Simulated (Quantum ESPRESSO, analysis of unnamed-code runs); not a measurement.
**LiBr (Fm-3m):H_i (+1), modes by finite differences (Quantum ESPRESSO)**

Aim: the highest vibrational modes at H_i in LiBr (Fm-3m), charge +1, from forces under small displacements. Model: a cell of 54 host atoms with 1 H put in.

Method: Quantum ESPRESSO plane-wave DFT, LDA, GBRV 1.5 LDA potentials; relaxation and finite-displacement force constants of a defect supercell, in Quantum ESPRESSO 7.5.

## (1) Set-up

The cell holds 55 atoms: 27 Li, 27 Br and 1 H. Its edges and angles: a = 11.265 Å, b = 11.265 Å, c = 11.265 Å, α = 60.0°, β = 60.0°, γ = 60.0°. It derives from LiBr. Nearest the centre at fractional (0.417, 0.583, 0.583): H55 at 0.03 Å, Li35 at 1.33 Å, Br28 at 1.33 Å, Br34 at 2.94 Å, Br16 at 2.95 Å, Li47 at 2.96 Å, Li51 at 2.97 Å, Li29 at 2.97 Å. The cell carries charge +1.

The host's cell was relaxed beforehand at this level; the supercell's shortest repeat is 11.3 Å, and it is sampled at the zone centre.

## (2) Relaxation

Harmonic modes want a structure without forces; the start is slightly displaced and has no symmetry.

pw.in

```
&CONTROL
  calculation = 'relax'
  prefix = 'pwscf'
  outdir = './tmp'
  pseudo_dir = './pseudo'
  tprnfor = .true.
  disk_io = 'low'
  nstep = 90
  forc_conv_thr = 0.00047
  etot_conv_thr = 0.0001
/
&SYSTEM
  ibrav = 0
  nat = 55
  ntyp = 3
  ecutwfc = 45
  ecutrho = 360
  nbnd = 143
  occupations = 'smearing'
  smearing = 'fd'
  degauss = 0.00073499
  tot_charge = 1
  nosym = .true.
/
&ELECTRONS
  conv_thr = 6d-08
  electron_maxstep = 100
  mixing_beta = 0.5
/
&IONS
  ion_dynamics = 'bfgs'
/
ATOMIC_SPECIES
Li     6.9400 li_lda_v1.4.uspp.F.UPF
Br    79.9040 br_lda_v1.4.uspp.F.UPF
H      1.0080 h_lda_v1.4.uspp.F.UPF
CELL_PARAMETERS angstrom
   0.0000000000    7.9652445028    7.9652445028
   7.9652445028    0.0000000000    7.9652445028
   7.9652445028    7.9652445028    0.0000000000
ATOMIC_POSITIONS crystal
Li     0.0000220121   -0.0005382634    0.0005405800
Br     0.1661434007    0.1653224823    0.1663337051
Li     0.0007418465   -0.0016687606    0.3351153552
Br     0.1680481722    0.1659572441    0.4995409558
Li    -0.0010029204    0.0009478339    0.6659173469
Br     0.1643153890    0.1681561708    0.8331532112
Li    -0.0011582037    0.3310232159   -0.0012702298
Br     0.1659500305    0.5012274762    0.1649964713
Li    -0.0026933653    0.3312871836    0.3356746738
Br     0.1672349175    0.4996451305    0.4993404131
Li     0.0000695491    0.3314210553    0.6656974215
Br     0.1676668254    0.4974791070    0.8343310391
Li     0.0003138427    0.6652537985    0.0013516239
Br     0.1669359125    0.8331842001    0.1666054448
Li     0.0025046496    0.6667209281    0.3309720696
Br     0.1690450130    0.8311797522    0.4992400271
Li     0.0032053128    0.6648968272    0.6672285011
Br     0.1684090752    0.8326769358    0.8317312523
Li     0.3340914787   -0.0008834095    0.0005278985
Br     0.5000900281    0.1653042440    0.1692856375
Li     0.3328256486    0.0007473543    0.3329685259
Br     0.5003876500    0.1659095440    0.4985214200
Li     0.3323191746   -0.0014782841    0.6698374862
Br     0.4994813022    0.1634332767    0.8350702676
Li     0.3348614389    0.3341724150   -0.0017113145
Br     0.4986957150    0.5006101898    0.1673547495
Li     0.3346004318    0.3312601863    0.3349353171
Br     0.5005042209    0.4992683465    0.5001597683
Li     0.3324592506    0.3341857191    0.6654427589
Br     0.5021306290    0.4990992551    0.8333987344
Li     0.3336653901    0.6656945739    0.0009266259
Br     0.4995535508    0.8348783973    0.1671029475
Li     0.3332856598    0.6635351456    0.3340338683
Br     0.5007823907    0.8308562157    0.4986442241
Li     0.3345093619    0.6639243525    0.6697179220
Br     0.5012451226    0.8330166441    0.8324750236
Li     0.6673002995    0.0006892323   -0.0010214370
Br     0.8317959372    0.1680549500    0.1662574637
Li     0.6658852101    0.0012707807    0.3321290041
Br     0.8352379539    0.1651250216    0.4999259574
Li     0.6659143878    0.0005289150    0.6663059319
Br     0.8344907165    0.1661925767    0.8300453047
Li     0.6678239561    0.3288878276    0.0004370280
Br     0.8325581740    0.5022421408    0.1658496017
Li     0.6662724816    0.3360798921    0.3308333795
Br     0.8316559570    0.5011615423    0.5015534537
Li     0.6669334206    0.3351354175    0.6645635240
Br     0.8330493544    0.4987900579    0.8335209114
Li     0.6672367219    0.6684639009   -0.0029762434
Br     0.8344004699    0.8322912894    0.1674185357
Li     0.6664853984    0.6657929182    0.3328993940
Br     0.8326900879    0.8334117718    0.4999365499
Li     0.6687624463    0.6676857774    0.6630514498
Br     0.8332904587    0.8340114546    0.8313911582
H      0.4137764876    0.5858308279    0.5834853209
K_POINTS gamma
```

Run with:

```bash
> OMP_NUM_THREADS=1 mpirun -n 4 pw.x -in pw.in > pw.out
```

The program printed:

```text
[shortened: banners, details of potentials and solvers, and blank lines are left out]
     gamma-point specific algorithms are used
     bravais-lattice index     =            0
     lattice parameter (alat)  =      21.2869  a.u.
     unit-cell volume          =    6820.6212 (a.u.)^3
     number of atoms/cell      =           55
     number of atomic types    =            3
     number of electrons       =       270.00
     number of Kohn-Sham states=          143
     kinetic-energy cutoff     =      45.0000  Ry
     charge density cutoff     =     360.0000  Ry
     scf convergence threshold =      6.0E-08
     mixing beta               =       0.5000
     number of iterations used =            8  plain     mixing
     energy convergence thresh.=      1.0E-04
     force convergence thresh. =      4.7E-04
     Exchange-correlation=  SLA  PZ   NOGX NOGC
                           (   1   1   0   0   0   0   0)
     nstep                     =           90
     crystal axes: (cart. coord. in units of alat)
               a(1) = (   0.000000   0.707107   0.707107 )
               a(2) = (   0.707107   0.000000   0.707107 )
               a(3) = (   0.707107   0.707107   0.000000 )
     PseudoPot. # 1 for Li read from file:
     li_lda_v1.4.uspp.F.UPF
     Pseudo is Ultrasoft, Zval =  3.0
     PseudoPot. # 2 for Br read from file:
     br_lda_v1.4.uspp.F.UPF
     Pseudo is Ultrasoft + core correction, Zval =  7.0
[...]
PseudoPot. # 3 for H  read from file:
     h_lda_v1.4.uspp.F.UPF
     Pseudo is Ultrasoft, Zval =  1.0
     atomic species   valence    mass     pseudopotential
     Li                3.00     6.94000     Li( 1.00)
     Br                7.00    79.90400     Br( 1.00)
     H                 1.00     1.00800     H ( 1.00)
     No symmetry found
     site n.     atom                  positions (alat units)
         1        Li     tau(   1) = (   0.0000016   0.0003978  -0.0003650  )
         2        Br     tau(   2) = (   0.2345163   0.2350968   0.2343818  )
         3        Li     tau(   3) = (   0.2357823   0.2374869  -0.0006554  )
         4        Br     tau(   4) = (   0.4705783   0.4720568   0.2361775  )
[...]
number of k points=     1  Fermi-Dirac smearing, width (Ry)=  0.0007
                       cart. coord. in units 2pi/alat
        k(    1) = (   0.0000000   0.0000000   0.0000000), wk =   2.0000000
     Dense  grid:   393452 G-vectors     FFT dimensions: ( 135, 135, 135)
     Smooth grid:   139181 G-vectors     FFT dimensions: (  96,  96,  96)
     starting charge     258.8292, renormalised to     270.0000
     Self-consistent Calculation
     iteration #  1     ecut=    45.00 Ry     beta= 0.50
     total energy              =   -1650.35336331 Ry
     estimated scf accuracy    <       0.61673159 Ry
     iteration #  2     ecut=    45.00 Ry     beta= 0.50
     total energy              =   -1650.38090275 Ry
     estimated scf accuracy    <       0.10744034 Ry
     iteration #  3     ecut=    45.00 Ry     beta= 0.50
     total energy              =   -1650.38941578 Ry
     estimated scf accuracy    <       0.01513807 Ry
[...]
estimated scf accuracy    <       0.00000857 Ry
     iteration #  8     ecut=    45.00 Ry     beta= 0.50
     total energy              =   -1650.39306665 Ry
     estimated scf accuracy    <       0.00000041 Ry
     iteration #  9     ecut=    45.00 Ry     beta= 0.50
     total energy              =   -1650.39306690 Ry
     estimated scf accuracy    <       0.00000045 Ry
     iteration # 10     ecut=    45.00 Ry     beta= 0.50
     End of self-consistent calculation
          k = 0.0000 0.0000 0.0000 ( 17359 PWs)   bands (ev):
   -41.7738 -41.0979 -40.8424 -40.8363 -40.7869 -40.7700 -40.3637 -40.3524
   -40.3487 -40.3245 -40.3228 -40.3213 -40.3155 -40.3151 -40.3148 -40.3136
   -40.3071 -40.3032 -40.3018 -40.2979 -40.2976 -40.2924 -40.2772 -40.2661
   -40.2625 -40.2486 -40.2264 -14.6986 -10.9975 -10.6989 -10.6952 -10.6700
[...]
the Fermi energy is     3.9732 ev
!    total energy              =   -1650.39306694 Ry
     estimated scf accuracy    <       0.00000002 Ry
     smearing contrib. (-TS)   =       0.00000000 Ry
     internal energy E=F+TS    =   -1650.39306694 Ry
     The total energy is F=E-TS. E is the sum of the following terms:
     one-electron contribution =    -190.42768664 Ry
     hartree contribution      =     166.38667852 Ry
     xc contribution           =    -787.38814496 Ry
     ewald contribution        =    -838.96391386 Ry
     convergence has been achieved in  10 iterations
     Forces acting on atoms (cartesian axes, Ry/au):
     atom    1 type  1   force =     0.00019274   -0.00006483   -0.00025822
     atom    2 type  2   force =     0.00215003   -0.00001031    0.00088907
     atom    3 type  1   force =    -0.00396709   -0.00483676   -0.00002331
     atom    4 type  2   force =    -0.00023731   -0.00092531   -0.00053365
[...]
Total force =     0.203578     Total SCF correction =     0.000475
     BFGS Geometry Optimization
     Energy error            =      4.1E-02 Ry
     Gradient error          =      1.6E-01 Ry/Bohr
     number of scf cycles    =   1
     number of bfgs steps    =   0
     energy             new  =   -1650.3930669414 Ry
     new trust radius        =       0.1590098495 bohr
     new conv_thr            =       0.0000000600 Ry
ATOMIC_POSITIONS (crystal)
Li               0.0000048787       -0.0005382849        0.0005534064
Br               0.1661011718        0.1654237775        0.1663752491
Li               0.0007121834       -0.0016406460        0.3348236841
Br               0.1680075918        0.1659623712        0.4995200626
[...]
Self-consistent Calculation
[...]
k = 0.0000 0.0000 0.0000 ( 17359 PWs)   bands (ev):
[...]
the Fermi energy is     5.5619 ev
!    total energy              =   -1650.56321828 Ry
[...]
convergence has been achieved in   6 iterations
     Forces acting on atoms (cartesian axes, Ry/au):
[...]
Total force =     0.001789     Total SCF correction =     0.000033
[...]
number of scf cycles    =  60
     number of bfgs steps    =  59
     energy             old  =   -1650.5631998547 Ry
     energy             new  =   -1650.5632182802 Ry
     CASE: energy            _new < energy            _old
     new trust radius        =       0.0038568860 bohr
[...]
ATOMIC_POSITIONS (crystal)
[...]
Self-consistent Calculation
     iteration #  1     ecut=    45.00 Ry     beta= 0.50
     total energy              =   -1650.56322258 Ry
     estimated scf accuracy    <       0.00000202 Ry
     iteration #  2     ecut=    45.00 Ry     beta= 0.50
     total energy              =   -1650.56322298 Ry
     estimated scf accuracy    <       0.00000023 Ry
     iteration #  3     ecut=    45.00 Ry     beta= 0.50
     total energy              =   -1650.56322307 Ry
     estimated scf accuracy    <       0.00000003 Ry
     iteration #  4     ecut=    45.00 Ry     beta= 0.50
     total energy              =   -1650.56322308 Ry
     estimated scf accuracy    <          5.0E-09 Ry
     iteration #  5     ecut=    45.00 Ry     beta= 0.50
     End of self-consistent calculation
          k = 0.0000 0.0000 0.0000 ( 17359 PWs)   bands (ev):
   -40.5883 -40.5825 -40.5151 -40.5089 -40.5085 -40.5073 -40.4463 -40.4269
   -40.4262 -40.4257 -40.4250 -40.4064 -40.4040 -40.4031 -40.4010 -40.3829
   -40.3811 -40.3808 -40.3793 -40.3790 -40.3788 -40.3787 -40.3776 -40.3771
   -40.3737 -40.3319 -40.3307 -11.8967 -11.1823 -11.0057 -10.6748 -10.6421
[...]
the Fermi energy is     5.5618 ev
!    total energy              =   -1650.56322308 Ry
     estimated scf accuracy    <          3.9E-10 Ry
     smearing contrib. (-TS)   =       0.00000000 Ry
     internal energy E=F+TS    =   -1650.56322308 Ry
     The total energy is F=E-TS. E is the sum of the following terms:
     one-electron contribution =    -191.10369375 Ry
     hartree contribution      =     166.92718650 Ry
     xc contribution           =    -787.40389637 Ry
     ewald contribution        =    -838.98281946 Ry
     convergence has been achieved in   5 iterations
     Forces acting on atoms (cartesian axes, Ry/au):
     atom    1 type  1   force =    -0.00012258    0.00028100   -0.00001571
     atom    2 type  2   force =     0.00006759    0.00008380    0.00022985
     atom    3 type  1   force =     0.00012515   -0.00004854    0.00000576
     atom    4 type  2   force =     0.00000100    0.00010860    0.00019156
[...]
Total force =     0.001637     Total SCF correction =     0.000035
     Energy error            =      4.8E-06 Ry
     Gradient error          =      4.5E-04 Ry/Bohr
     bfgs converged in  61 scf cycles and  60 bfgs steps
     (criteria: energy <  1.0E-04 Ry, force <  4.7E-04 Ry/Bohr)
     End of BFGS Geometry Optimization
     Final energy             =   -1650.5632230769 Ry
Begin final coordinates
ATOMIC_POSITIONS (crystal)
Li              -0.0005103840        0.0001981037        0.0009835298
Br               0.1667892186        0.1599911603        0.1724118851
Li              -0.0087174080        0.0083912924        0.3226560546
Br               0.1668090303        0.1599418930        0.5031120365
[...]
End final coordinates
   JOB DONE.
```

Elapsed: 34 min, on 4 MPI ranks of Arm Neoverse V1, shared host; peak memory 2.2 GiB.

The steps of the relaxation (22 of 61):

```csv
step,energy less that of the first step (eV)
0,0.0000
3,-1.2866
6,-1.6142
9,-1.7358
11,-1.7634
14,-1.8020
17,-1.8525
20,-1.9599
23,-2.0932
26,-2.2113
29,-2.2570
31,-2.2924
34,-2.2985
37,-2.3051
40,-2.3079
43,-2.3101
46,-2.3114
49,-2.3126
51,-2.3132
54,-2.3140
57,-2.3145
60,-2.3151
```

The atoms that moved most (Å):

```
atom      dx      dy      dz  length
 H55  -0.044  -1.271  -0.006   1.271
Li35   0.275   0.257   0.015   0.376
Li33  -0.257  -0.267   0.026   0.371
Li47   0.020   0.201  -0.019   0.203
Br16  -0.126   0.154  -0.006   0.199
 Li5   0.171   0.048  -0.003   0.178
 Li3  -0.019  -0.175   0.005   0.176
Li45  -0.172   0.021  -0.021   0.175
```

From the first step to the last the energy fell by 2.315 eV, and the largest move was 1.27 Å (H55).

## (3) Displaced atoms

Forces at +u and −u give one row of force constants by a central difference; the threshold is tighter, since small differences of forces are read.

5 atoms, the light atom and those nearest to it (Br16, Br28, Li33, Li35 and H55) are moved by ±0.015 Å along x, y and z, one at a time: 30 runs. The first:

pw.in

```
&CONTROL
  calculation = 'scf'
  prefix = 'pwscf'
  outdir = './tmp'
  pseudo_dir = './pseudo'
  tprnfor = .true.
  disk_io = 'low'
/
&SYSTEM
  ibrav = 0
  nat = 55
  ntyp = 3
  ecutwfc = 45
  ecutrho = 360
  nbnd = 143
  occupations = 'smearing'
  smearing = 'fd'
  degauss = 0.00073499
  tot_charge = 1
  nosym = .true.
/
&ELECTRONS
  conv_thr = 1d-09
  electron_maxstep = 100
  mixing_beta = 0.5
  startingpot = 'file'
  startingwfc = 'file'
/
ATOMIC_SPECIES
Li     6.9400 li_lda_v1.4.uspp.F.UPF
Br    79.9040 br_lda_v1.4.uspp.F.UPF
H      1.0080 h_lda_v1.4.uspp.F.UPF
CELL_PARAMETERS angstrom
   0.0000000000    7.9652445028    7.9652445028
   7.9652445028    0.0000000000    7.9652445028
   7.9652445028    7.9652445028    0.0000000000
ATOMIC_POSITIONS crystal
Li    -0.0005103840    0.0001981037    0.0009835298
Br     0.1667892186    0.1599911603    0.1724118851
[... 9 atom lines left out ...]
Br     0.1700882818    0.4989856573    0.8357042259
[... 3 atom lines left out ...]
Br     0.1852713062    0.8142130410    0.5022879817
[... 11 atom lines left out ...]
Br     0.4866062864    0.5125688381    0.5011973893
[... 5 atom lines left out ...]
Br     0.5008355735    0.8297831390    0.5047628227
Li     0.3343523985    0.6660252326    0.7020884040
[... 19 atom lines left out ...]
H      0.3364314411    0.6624539639    0.5013208967
K_POINTS gamma
```

The program printed:

```text
[shortened: banners, details of potentials and solvers, and blank lines are left out]
[banner, memory and clock lines left out]
     gamma-point specific algorithms are used
     bravais-lattice index     =            0
     lattice parameter (alat)  =      21.2869  a.u.
     unit-cell volume          =    6820.6212 (a.u.)^3
     number of atoms/cell      =           55
     number of atomic types    =            3
     number of electrons       =       270.00
     number of Kohn-Sham states=          143
     kinetic-energy cutoff     =      45.0000  Ry
     charge density cutoff     =     360.0000  Ry
     scf convergence threshold =      1.0E-09
     mixing beta               =       0.5000
     number of iterations used =            8  plain     mixing
     Exchange-correlation=  SLA  PZ   NOGX NOGC
                           (   1   1   0   0   0   0   0)
     crystal axes: (cart. coord. in units of alat)
               a(1) = (   0.000000   0.707107   0.707107 )
[...]
The initial density is read from file :
     ./tmp/pwscf.save/charge-density
     Self-consistent Calculation
     iteration #  1     ecut=    45.00 Ry     beta= 0.50
     total energy              =   -1650.55974066 Ry
     estimated scf accuracy    <       0.01212660 Ry
     iteration #  2     ecut=    45.00 Ry     beta= 0.50
[...]
total energy              =   -1650.56317953 Ry
     estimated scf accuracy    <          8.0E-09 Ry
     iteration #  9     ecut=    45.00 Ry     beta= 0.50
[...]
k = 0.0000 0.0000 0.0000 ( 17359 PWs)   bands (ev):
   -40.5933 -40.5806 -40.5177 -40.5115 -40.5051 -40.5027 -40.4460 -40.4292
[...]
the Fermi energy is     5.5614 ev
!    total energy              =   -1650.56317953 Ry
     estimated scf accuracy    <          2.7E-10 Ry
[...]
convergence has been achieved in   9 iterations
     Forces acting on atoms (cartesian axes, Ry/au):
     atom    1 type  1   force =    -0.00015280    0.00027693   -0.00001599
[...]
Total force =     0.004609     Total SCF correction =     0.000030
```

It took 39 s on 4 MPI ranks; peak memory 2.2 GiB; 2.6 min of CPU time.

Force on H55 when it is itself moved (eV/Å):

| move | Fx | Fy | Fz |
| --- | --- | --- | --- |
| −x | 0.0587 | -0.0187 | 0.0046 |
| +x | -0.0498 | 0.0215 | 0.0046 |
| −y | -0.0156 | 0.0555 | 0.0046 |
| +y | 0.0246 | -0.0527 | 0.0046 |
| −z | 0.0045 | 0.0014 | 0.0255 |
| +z | 0.0044 | 0.0014 | -0.0162 |

The 30 runs took 17 min together.

## (4) The modes

The force constants among the moved atoms are symmetrised, corrected on the diagonal by the sum over all atoms, weighted by the masses and diagonalised.

Frequencies (cm⁻¹): 47, 71, 74, 79, 79, 200, 203, 209, 277, 297, 299, 315, 614, 790, 1165.

The highest, neighbours within 1.3 cm⁻¹ together:

| mode (cm⁻¹) | modes | mostly on | share |
| --- | --- | --- | --- |
| 1165 | 1 | H55 | 0.98 |
| 790 | 1 | H55 | 0.98 |
| 614 | 1 | H55 | 0.99 |
| 315 | 1 | 2 Li atoms | 1.00 |
| 299 | 1 | 2 Li atoms | 0.99 |
| 297 | 1 | 2 Li atoms | 1.00 |
| 277 | 1 | 2 Li atoms | 0.98 |
| 209 | 1 | 2 Br atoms | 1.00 |

With one mass changed (modes that lie mostly on that atom and can be followed):

| atom | new mass (u) | mode (cm⁻¹) | with the new mass (cm⁻¹) | old over new |
| --- | --- | --- | --- | --- |
| H55 | 2.014 | 1165 | 831 | 1.402 |
| H55 | 2.014 | 790 | 566 | 1.397 |
| H55 | 2.014 | 614 | 437 | 1.407 |

## (5) Results

* atoms displaced: 5
* highest modes: 1165, 790, 614, 315 cm⁻¹
* highest mode lies on: H55, share 0.98

The highest mode lies at 1165 cm⁻¹, with a share of 0.98 on H55. In the relaxed cell the nearest neighbours of H55 are Br28 at 1.69 Å, Br16 at 1.70 Å and Li33 at 2.27 Å. A mass of 2.01 u on H55 moves the 1165 cm⁻¹ mode to 831 cm⁻¹, a ratio of 1.402 against 1.414 for the atom alone on a fixed wall. The host's spectrum isn't part of this session; modes inside it are discrete here only because the other atoms are held. The runs told in this session's steps took 51 min of wall time together, on 4 MPI ranks. Limits: harmonic modes at zero temperature, one cell at the zone centre, and LDA's own bond lengths, which move frequencies by a few per cent; hydrogen in a bridge or a short hydrogen bond is strongly anharmonic, and modes on the outer displaced atoms depend on the cut.

[Logs are printed without paths, hosts, clocks, repeated set-up lines and the standing remarks that a program may print on its own settings, such as how far it seeks lower states.]

[Hosts, paths, dates, database ids (printed as entryN), source tags and the programs' standing remarks are cut or masked in the printed files.]
